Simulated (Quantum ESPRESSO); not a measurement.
**EuSe: one coupling from two orders, and a test**

Can a spin model with one coupling foretell the energy of a further order of EuSe?

Main program and level: Quantum ESPRESSO 7.5; PBE with U = 6 eV on Eu f (atomic projectors); plane waves with SSSP 1.3 efficiency PBE potentials, no spin-orbit coupling.

## (1) Set-up

It takes space group Fm-3m (No. 225, cubic). Conventional cell: a = 6.191 Å, b = 6.191 Å, c = 6.191 Å, α = 90.00°, β = 90.00°, γ = 90.00°. Eu has 6 Se at 3.10 Å nearest. Nearest to Se lie 6 Eu at 3.10 Å. Farther neighbours and most contacts between anions are not listed.

The cell comes from the Crystallography Open Database.

## (2) The parallel order

All energies count from this run.

pw.in

```
&CONTROL
  calculation = 'scf'
  prefix = 'pwscf'
  outdir = './tmp'
  pseudo_dir = './pseudo'
  disk_io = 'nowf'
/
&SYSTEM
  ibrav = 0
  celldm(1) = 8
  nat = 2
  ntyp = 2
  ecutwfc = 50
  ecutrho = 400
  nbnd = 22
  occupations = 'smearing'
  smearing = 'fd'
  degauss = 0.00367493
  nspin = 2
  starting_magnetization(1) = 0.4118
  starting_magnetization(2) = 0
/
&ELECTRONS
  conv_thr = 4d-09
  electron_maxstep = 150
  mixing_beta = 0.3
/
ATOMIC_SPECIES
Eu    151.9640 Eu.paw.z_17.atompaw.wentzcovitch.v1.2.upf
Se     78.9710 Se_pbe_v1.uspp.F.UPF
CELL_PARAMETERS alat
   0.0000000000000    0.7312059023474    0.7312059023474
   0.7312059023474    0.0000000000000    0.7312059023474
   0.7312059023474    0.7312059023474    0.0000000000000
ATOMIC_POSITIONS crystal
Eu      0.0000000000    0.0000000000    0.0000000000
Se      0.5000000000    0.5000000000    0.5000000000
K_POINTS automatic
6 6 6 0 0 0
HUBBARD {atomic}
U Eu-4f 6.0000
```

Command:

```bash
$ OMP_NUM_THREADS=1 mpirun -n 4 pw.x -nk 4 -in pw.in > pw.out
```

Output:

```text
Program PWSCF v.7.5 starts
     [... lines left out ...]
     number of atoms/cell      =            2
     [... lines left out ...]
     number of electrons       =        23.00
     number of Kohn-Sham states=           22
     kinetic-energy cutoff     =      50.0000  Ry
     charge density cutoff     =     400.0000  Ry
     scf convergence threshold =      4.0E-09
     [... lines left out ...]
     48 Sym. Ops., with inversion, found
     [... lines left out ...]
     number of k points=    16  Fermi-Dirac smearing, width (Ry)=  0.0037
     [... lines left out ...]
     iteration # 13     ecut=    50.00 Ry     beta= 0.30
     [... lines left out ...]
     Magnetic moment per site  (integrated on atomic sphere of radius R)
     atom   1 (R=0.302)  charge= 14.8559  magn=  6.8855
     atom   2 (R=0.302)  charge=  5.2516  magn= -0.0651
     [... lines left out ...]
     Tr[ns(  1)] (up, down, total) =   6.94040  0.01193  6.95233
     [... lines left out ...]
     the Fermi energy is     8.9242 ev
!    total energy              =    -686.41330918 Ry
     estimated scf accuracy    <          7.5E-10 Ry
     smearing contrib. (-TS)   =      -0.00000716 Ry
     [... lines left out ...]
     total magnetization       =     7.00 Bohr mag/cell
     absolute magnetization    =     7.13 Bohr mag/cell
     convergence has been achieved in  13 iterations
   JOB DONE.
```

Elapsed: 32 s, on 4 MPI ranks of Intel Xeon Platinum 8488C (Sapphire Rapids), shared host; peak memory 0.86 GiB.

Spin moment in the atom's sphere by atom:

| atom | spin moment in the atom's sphere (μB) |
| --- | --- |
| Eu1 | 6.89 |
| Se2 | -0.07 |

Read from the output:

| Quantity | Value |
| --- | --- |
| smearing term TS | 9.74e-5 eV |
| magnetization | 7 μB |
| absolute magnetization | 7.135 μB |
| final state | ferromagnetic |

## (3) The orders used for the fit

The other orders were run with the same settings, on meshes that hold the same points. Free energies are divided by the number of Eu atoms; q is in fractions of the reciprocal vectors of the first run's cell.

```csv
order,atoms,mesh,free energy (eV),eV per Eu,largest moment (μB)
F +,2,6×6×6,-9339.1288,-9339.1288,6.89
"AF q=(0,0,1/2) +-",4,6×6×3,-18678.2518,-9339.1259,6.89
```

## (4) Counting neighbours

With E = −Σ J e_i·e_j over ordered pairs of unit vectors, turning a neighbour from parallel to opposed costs 2J a Eu atom. So an order lies 2 Σ n J over the parallel one, n being the opposed neighbours in each shell.

```csv
shell,distance (Å),neighbours,"opposed in AF q=(0,0,1/2) +-","opposed in AF q=(0,1/2,1/2) +-"
J1,4.38,12,6,8
J2,6.19,6,6,0
```

Only J1 is kept, as an effective coupling that takes up all reversed shells.

## (5) Solving

```
2 × 6 × J1 = +3.0 meV    (AF q=(0,0,1/2) +-)
J1 = +0.25 meV
```

## (6) The test

The couplings now give the orders that were left out:

```
2 × 8 × (+0.25) = +4.0 meV    (AF q=(0,1/2,1/2) +-)
```

The runs themselves:

```csv
order,atoms,mesh,free energy (eV),eV per Eu,largest moment (μB),over the parallel order (meV),foretold (meV)
"AF q=(0,1/2,1/2) +-",4,6×3×6,-18678.2450,-9339.1225,6.88,+6.4,+4.0
```

## (7) One more shell

One way to take up the miss is the next shell. Both differences then fix both couplings, and no order is left for a test.

```
2 × 6 × J1 + 2 × 6 × J2 = +3.0 meV    (AF q=(0,0,1/2) +-)
2 × 8 × J1 = +6.4 meV    (AF q=(0,1/2,1/2) +-)
J1 = +0.40 meV
J2 = -0.15 meV
```

## (8) Outcome

```yaml
effective_j1_eu_eu_at_4p38_a: 0.25 meV
largest_miss_on_the_orders_left_out: 2.4 meV
j1_with_two_shells: 0.4 meV
j2_with_two_shells: -0.15 meV
```

In words: The model misses the order left out by 2.4 meV, 38 % of the largest energy difference, so it fails: these couplings alone don't describe the crystal. With the next shell added the couplings are J1 = +0.40 and J2 = -0.15 meV, untested. The largest moment changes by 0.13 % between the orders. Shells that were dropped are folded into the couplings or show in the miss. The 4f shell is half filled, so the spin-only picture is fair.

[Logs and program files are shortened in this print: banners, set-up blocks, solver, clock and traceback lines can be left out without a mark of their own.]

[Logs are printed without paths, hosts, clocks, repeated set-up lines and the standing remarks that a program may print on its own settings, such as how far it seeks lower states.]

[Hosts, paths, dates, database ids (printed as entryN), source tags and the programs' standing remarks are cut or masked in the printed files.]

[Where a cell is said to come from a database of computed structures, the database is the Materials Project.]
